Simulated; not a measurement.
Consider MnCuO2 (Crednerite), space group C2/m.

It takes space group C2/m (No. 12, monoclinic). The conventional cell has a = 5.530 Å, b = 2.884 Å, c = 5.898 Å, α = 90.00°, β = 104.60°, γ = 90.00°. Nearest to Mn lie 6 O at 1.79 to 2.24 Å. Cu has 2 O at 2.04 Å nearest. Nearest to O lie 3 Mn at 1.79 to 2.24 Å and 1 Cu at 2.04 Å. Farther neighbours and most contacts between anions are not listed.

```cif
data_structure
_symmetry_space_group_name_H-M 'P 1'
_symmetry_Int_Tables_number 1
_cell_length_a 3.1184
_cell_length_b 6.2369
_cell_length_c 6.0241
_cell_angle_alpha 72.612
_cell_angle_beta 85.557
_cell_angle_gamma 55.086
_cell_volume 91.03
loop_
_atom_site_label
_atom_site_type_symbol
_atom_site_fract_x
_atom_site_fract_y
_atom_site_fract_z
_atom_site_occupancy
Mn1 Mn 0.00000 0.00000 0.00000 1
Mn2 Mn 0.00000 0.50000 0.00000 1
Cu3 Cu 0.50000 0.00000 0.50000 1
Cu4 Cu 0.50000 0.50000 0.50000 1
O5 O 0.41600 0.13650 0.14300 1
O6 O 0.41600 0.63650 0.14300 1
O7 O 0.58400 0.86350 0.85700 1
O8 O 0.58400 0.36350 0.85700 1
```

Computed with an electronic-structure code: PBEsol with U = 4 eV on Mn d and U = 6 eV on Cu d; plane-wave spin-polarised DFT, collinear, default PAW files, self-consistent single point. Settings: cutoff 420 eV, 9×5×4 k-mesh, Fermi-Dirac occupations, smearing width 0.1 eV, search for lower states off, initial order antiferro q=(0,1/2,1/2) +--+, supercell matrix ([1, 0, 0], [0, 2, 0], [0, 1, 1]), start orbitals matrices of the lowest run so far, starting moments 4.5 -4.5 -1 1 0 0 0 0 μB. Functional: PBEsol with U = 4 eV on Mn d and U = 6 eV on Cu d. The cell is a database entry; whether it is the phase that this substance takes at low temperature was not checked, so the results belong to this structure alone. The program's own search for lower states was off in the run that this rests on.

The database entry behind the starting cell differs from later determinations by our own check (a about 1 % short, old inner coordinates), so it need not match the best structure at ambient conditions.

Q: Predict the site moment.

Opposed moments of equal size cancel, so the cell has no net moment. Symmetry leaves 3 kinds of site among the 8 atoms, and equivalent atoms carry values of equal size. Of the site moment by atom, the largest in size is 3.03 μB, on Mn1.

Site moment by atom:

| atom | site moment (μB) |
| --- | --- |
| Mn1 | 3.03 |
| Mn2 | -3.03 |
| Cu3 | 0.00 |
| Cu4 | 0.00 |
| O5 | 0.03 |
| O6 | -0.03 |
| O7 | 0.03 |
| O8 | -0.03 |

Measured cost: 23 s on 4 threads of Arm Neoverse V2, shared host (SCF, PBEsol+U, spin-polarised, MnCuO2, 8 atoms, k-mesh 9×5×4, cutoff 420 eV).

[Logs and program files are shortened in this print: banners, set-up blocks, solver, clock and traceback lines can be left out without a mark of their own.]

[Logs are printed without paths, hosts, clocks, repeated set-up lines and the standing remarks that a program may print on its own settings, such as how far it seeks lower states.]

[Hosts, paths, dates, database ids (printed as entryN), source tags and the programs' standing remarks are cut or masked in the printed files.]

[Where a cell is said to come from a database of computed structures, the database is the Materials Project.]
